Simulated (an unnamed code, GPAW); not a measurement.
# Optical response of RbS3I (model structure), part 3 of 3

Wanted: where RbS3I (model structure) starts to absorb, how strongly, and its refractive index. The cell was made here by substitution or stacking, whether or not such a phase is known. It was built so: All K replaced by Rb and O replaced by S in the R3m structure of KIO3. The cell is first relaxed with the unnamed code.

GPAW 26.7.0; DFT, RPBE, plane-wave PAW (GPAW data sets), scalar-relativistic, RPA, optical limit.

So far. Step 3 (Ground state): There is a gap, 1.02 eV on this mesh (points off the mesh can give less), so no carriers' term is needed.

**5. Dielectric function, RPA**

Transitions between filled and empty bands, summed over the zone, give the optical response, so mesh, band count and broadening shape it.

The induced potential is part of this response.

This step: DFT, RPBE, plane-wave PAW (GPAW data sets), scalar-relativistic, RPA, optical limit (GPAW 26.7.0).

df.py reads:

```python
from gpaw.response.df import DielectricFunction

df = DielectricFunction('full.gpw', frequencies={'type': 'nonlinear', 'domega0': 0.03, 'omega2': 8},
                        ecut=50,
                        eta=0.2,
                        nbands=83,
                        txt='df.txt')
for direction in ['x', 'z']:
    df.get_dielectric_function(xc='RPA', direction=direction, filename=f'df_{direction}.csv')
```

On the command line:

```sh
$ OMP_NUM_THREADS=1 python df.py
```

Numbers of over 12 decimals in the logs are rounded to 6 here.

What it wrote:

```text
Using integrator: PointIntegrator
NonLinearFrequencyDescriptor(from 0.000 to 51.418 eV, 469 points)
Nonperiodic BCs:  [False False False]
Using integrator: PointIntegrator
NonLinearFrequencyDescriptor(from 0.000 to 51.418 eV, 469 points)
Nonperiodic BCs:  [False False False]

Calculating chi0 body with:
    Ground state adapter containing:
    Number of spins: 1
    Number of kpoints: 216
    Number of irreducible kpoints: 68
    Number of completely occupied states: 17
    Number of partially occupied states: 17

    Linear response parametrization:
    q_c: [0.0, 0.0, 0.0]
    Number of frequency points: 469
    Planewave cutoff: 50.0
    Number of bands: 83
    Number of planewaves: 185
    Broadening (eta): 0.2

Integrating chi0 body.

Symmetries of q_c:
    Direct symmetries (Uq -> q): 2
    Indirect symmetries (TUq -> q): 2
In total 4 allowed symmetries.

68 groups of equivalent kpoints. 68.518519% reduction.

Integral kind: spectral function

Calculating chi0 optical extensions with:
    Ground state adapter containing:
    Number of spins: 1
    Number of kpoints: 216
    Number of irreducible kpoints: 68
    Number of completely occupied states: 17
    Number of partially occupied states: 17

    Linear response parametrization:
    Number of frequency points: 469
    Planewave cutoff: 50.0
    Number of bands: 83
    Number of planewaves: 185
    Broadening (eta): 0.2
Integrating chi0 head and wings.

Symmetries of q_c:
    Direct symmetries (Uq -> q): 2
    Indirect symmetries (TUq -> q): 2
In total 4 allowed symmetries.

68 groups of equivalent kpoints. 68.518519% reduction.

Integral kind: spectral function wings
```

Read-outs, printed or worked out from the files:

```
electronic dielectric constant ε∞, mean over x, y and z (by symmetry where fewer were run) : 3.697
```

Some rows of df_x.csv (energy; Re and Im without local fields; Re and Im with them):

```text
0.000000, 6.376881, 0.000000, 4.266697, 0.000000
0.555532, 6.602764, 0.185248, 4.381875, 0.094288
1.143969, 7.592661, 0.828939, 4.882284, 0.421899
1.768324, 7.980219, 3.842206, 5.131548, 1.871445
2.431988, 4.700753, 5.506917, 3.402953, 2.928515
3.138794, 1.618116, 5.095111, 2.265139, 2.539562
3.893091, 1.044928, 3.249743, 2.202872, 1.384304
4.699832, 1.930419, 0.905913, 2.015011, 2.614600
5.564682, 3.931291, 1.403799, 2.507515, 0.874675
6.494155, 4.020212, 4.831998, 3.074743, 2.088341
7.495775, 0.109649, 4.876779, 1.792451, 2.796183
8.578281, -0.781608, 2.744538, 1.206255, 2.699430
9.751884, -0.466964, 1.553541, 0.323853, 2.013005
11.028587, 0.266358, 0.917131, 0.052660, 1.190535
12.422601, 0.162297, 1.121436, 0.506298, 0.900061
13.950874, 0.259739, 0.670475, 0.615592, 0.754835
15.633783, 0.705933, 0.511079, 0.596860, 0.662889
17.496047, 0.605871, 1.031540, 0.583403, 0.548538
19.567954, 0.186772, 0.474536, 0.654819, 0.493311
21.887015, 0.388901, 0.291102, 0.659267, 0.359478
```

The Im ε has structure finer than the step of the table below, so its rows give means over 0.5 eV, whole bins alone (the curve runs from 0 to 23.6 eV). Peaks (eV: height): E ∥ x 2.36: 2.96, 4.70: 2.61, 7.15: 2.86; E ∥ z 2.94: 1.02, 7.50: 1.92, 9.15: 1.48.

Sum at mesh points, not converged in k; values under the direct gap are tails of Lorentzian lines. Table of Im ε by photon energy; means over each step:

```
photon energy (eV)   E ∥ x   E ∥ z
               0.5  0.0856  0.0199
               1.0   0.307  0.0580
               1.5    1.15   0.232
               2.0    2.47   0.608
               2.5    2.80   0.745
               3.0    2.58   0.947
               3.5    1.87   0.602
               4.0    1.37   0.277
               4.5    2.01   0.222
               5.0    1.37   0.410
               5.5   0.867   0.670
               6.0    1.28   0.847
               6.5    2.04   0.933
               7.0    2.72    1.46
               7.5    2.76    1.84
               8.0    2.56    1.41
               8.5    2.63    1.07
               9.0    2.50    1.33
               9.5    2.21    1.41
              10.0    1.86    1.35
              10.5    1.70    1.44
              11.0    1.23    1.29
              11.5   0.945    1.20
              12.0   0.910    1.14
              12.5   0.893    1.16
              13.0   0.840    1.16
              13.5   0.792    1.26
              14.0   0.761    1.21
              14.5   0.788    1.10
              15.0   0.741    1.06
              15.5   0.675   0.963
              16.0   0.658   0.871
              16.5   0.632   0.802
              17.0   0.626   0.809
              17.5   0.556   0.709
              18.0   0.524   0.672
              18.5   0.512   0.713
              19.0   0.486   0.711
              19.5   0.489   0.646
              20.0   0.490   0.608
              20.5   0.422   0.576
              21.0   0.394   0.542
              21.5   0.362   0.534
              22.0   0.355   0.495
              22.5   0.339   0.483
              23.0   0.353   0.465
```

The reflectivity at normal incidence has structure finer than the step of the table below, so its rows give means over 0.5 eV, whole bins alone (the curve runs from 0 to 23.6 eV). Peaks (eV: height): E ∥ x 2.06: 17.1, 4.70: 13.8, 10.74: 18.0; E ∥ z 1.77: 6.96, 7.44: 9.97, 9.15: 7.36, 10.52: 7.34, 13.86: 6.92.

Sum at mesh points, not converged in k. The reflectivity at normal incidence by photon energy; means over each step:

```
photon energy (eV)  E ∥ x (%)  E ∥ z (%)
               0.5       12.5       5.42
               1.0       13.7       5.78
               1.5       15.8       6.59
               2.0       17.1       6.79
               2.5       15.4       6.25
               3.0       13.7       5.71
               3.5       9.69       3.45
               4.0       7.75       3.27
               4.5       11.4       4.42
               5.0       7.01       5.55
               5.5       6.10       6.39
               6.0       9.23       6.32
               6.5       12.1       7.15
               7.0       14.4       8.88
               7.5       14.8       9.60
               8.0       14.0       6.80
               8.5       15.1       4.99
               9.0       16.5       6.66
               9.5       16.8       6.82
              10.0       15.8       6.42
              10.5       16.8       7.12
              11.0       16.3       6.34
              11.5       10.8       5.70
              12.0       7.89       5.30
              12.5       7.27       5.49
              13.0       6.55       5.46
              13.5       5.87       6.43
              14.0       5.08       6.76
              14.5       5.31       6.18
              15.0       5.40       6.25
              15.5       4.77       5.94
              16.0       4.40       5.26
              16.5       4.20       4.60
              17.0       4.36       4.69
              17.5       4.00       4.28
              18.0       3.46       3.45
              18.5       3.27       3.73
              19.0       3.03       4.11
              19.5       2.89       4.01
              20.0       3.26       3.52
              20.5       2.97       3.59
              21.0       2.63       3.14
              21.5       2.21       3.10
              22.0       2.03       3.01
              22.5       1.81       2.74
              23.0       1.66       2.75
```

The loss function −Im 1/ε at q → 0 has structure finer than the step of the table below, so its rows give means over 0.5 eV, whole bins alone (the curve runs from 0 to 23.6 eV). Peaks (eV: height): E ∥ x 4.93: 0.384, 11.40: 0.984, 17.28: 0.882; E ∥ z 3.22: 0.185, 8.09: 0.333, 17.39: 0.773, 20.44: 0.802.

Sum at mesh points, not converged in k; values under the direct gap are tails of Lorentzian lines. The loss function −Im 1/ε at q → 0 by energy loss; means over each step:

```
energy loss (eV)    E ∥ x    E ∥ z
             0.5  0.00444  0.00298
             1.0   0.0133  0.00809
             1.5   0.0405   0.0281
             2.0   0.0889   0.0761
             2.5    0.150    0.106
             3.0    0.197    0.165
             3.5    0.246    0.153
             4.0    0.188   0.0669
             4.5    0.179   0.0406
             5.0    0.301   0.0617
             5.5    0.133   0.0906
             6.0    0.120    0.122
             6.5    0.150    0.116
             7.0    0.193    0.161
             7.5    0.254    0.251
             8.0    0.292    0.328
             8.5    0.308    0.268
             9.0    0.368    0.251
             9.5    0.436    0.312
            10.0    0.523    0.330
            10.5    0.583    0.363
            11.0    0.816    0.416
            11.5    0.958    0.426
            12.0    0.868    0.419
            12.5    0.846    0.432
            13.0    0.845    0.430
            13.5    0.835    0.462
            14.0    0.788    0.539
            14.5    0.786    0.583
            15.0    0.843    0.618
            15.5    0.840    0.679
            16.0    0.813    0.700
            16.5    0.813    0.694
            17.0    0.839    0.697
            17.5    0.854    0.745
            18.0    0.802    0.668
            18.5    0.781    0.669
            19.0    0.760    0.723
            19.5    0.735    0.774
            20.0    0.794    0.740
            20.5    0.780    0.778
            21.0    0.731    0.738
            21.5    0.659    0.739
            22.0    0.627    0.751
            22.5    0.585    0.714
            23.0    0.558    0.727
```

The Im ε, E ∥ x has structure finer than the step of the table below, so its rows give means over 1 eV, whole bins alone (the curve runs from 0 to 23.6 eV). Peaks (eV: height): without local fields 2.9: 6.03, 7.0: 5.77; with local fields 2.4: 2.96, 4.7: 2.61, 7.2: 2.86.

Sum at mesh points, not converged in k; values under the direct gap are tails of Lorentzian lines. Im ε, E ∥ x against photon energy; means over each step:

```
photon energy (eV)  without local fields  with local fields
                 1                 0.773              0.390
                 2                  4.59               2.33
                 3                  5.13               2.47
                 4                  2.76               1.50
                 5                 0.982               1.49
                 6                  2.84               1.33
                 7                  5.42               2.62
                 8                  3.83               2.60
                 9                  2.19               2.50
                10                  1.39               1.90
                11                 0.940               1.27
                12                  1.18              0.910
                13                 0.924              0.842
                14                 0.664              0.772
                15                 0.497              0.739
                16                 0.640              0.654
                17                 0.886              0.613
                18                 0.966              0.527
                19                 0.648              0.490
                20                 0.377              0.478
                21                 0.309              0.390
                22                 0.284              0.354
                23                 0.195              0.356
```

From ε follow the optical constants at some laser and lamp lines:

```
wavelength (nm)   n x    k x  R (%) x   1/α x   n z    k z  R (%) z   1/α z
           1064  2.22  0.102     14.4  829 nm  1.65  0.024      6.0  3.5 µm
            800  2.30  0.272     16.1  234 nm  1.69  0.074      6.7  865 nm
            633  2.26  0.538     17.1   94 nm  1.68  0.175      6.8  287 nm
            450  1.86  0.697     14.1   51 nm  1.61  0.274      6.5  131 nm
            405  1.74  0.756     13.8   43 nm  1.49  0.324      5.4   99 nm
            365  1.55  0.650     10.5   45 nm  1.39  0.252      3.7  115 nm
            193  1.85  0.533     12.0   29 nm  1.64  0.257      6.8   60 nm
```

Below the direct gap, k and the depth come from the tails of the Lorentzian lines, not from transitions.

Rows near the edge hang on the gap, which this functional as a rule makes too small, and phonon-assisted absorption is left out.

**6. Outcome**

| Quantity | Value |
| --- | --- |
| electronic dielectric constant ε∞, mean over x, y and z (by symmetry where fewer were run) (RPA) | 3.70 |

**Reading.** At this level (RPBE, RPA) RbS3I has a mean ε∞ = 3.70 and n = 2.13 at 1550 nm (E ∥ x). The cell grew by 24.7 % in volume. On the mesh the gap is 1.02 eV and the least direct gap 1.02 eV. Local fields change the static value along x from 6.38 to 4.27 (-33 %). The static values by axis are 4.27 (x), 2.56 (z). Excitons and phonon-assisted transitions are missing; RPBE gaps are as a rule too small, which pulls the onset down and ε∞ up. Spin-orbit coupling is left out although heavy atoms are present. The curves end at 24 eV, about where the summed bands run out. The cell grew by 25 % in the relaxation, which can come from the guessed start or, where layers or molecules are weakly bound, from the missing dispersion term; a larger cell lowers ε. The sum runs over mesh points 0.18 Å⁻¹ apart with no interpolation, so peaks are partly noise of the mesh; over so small a direct gap single mesh points weigh heavily, so ε∞, n and their changes from run to run can be far off. Besides steps told in other documents, this task had 2 runs with a known fault of program or setting; those not told in a step above aren't shown.

[Machine, clock and banner lines and Python warnings are left out of the logs.]

[Logs are printed without paths, hosts, clocks, repeated set-up lines and the standing remarks that a program may print on its own settings, such as how far it seeks lower states.]

[Hosts, paths, dates, database ids (printed as entryN), source tags and the programs' standing remarks are cut or masked in the printed files.]
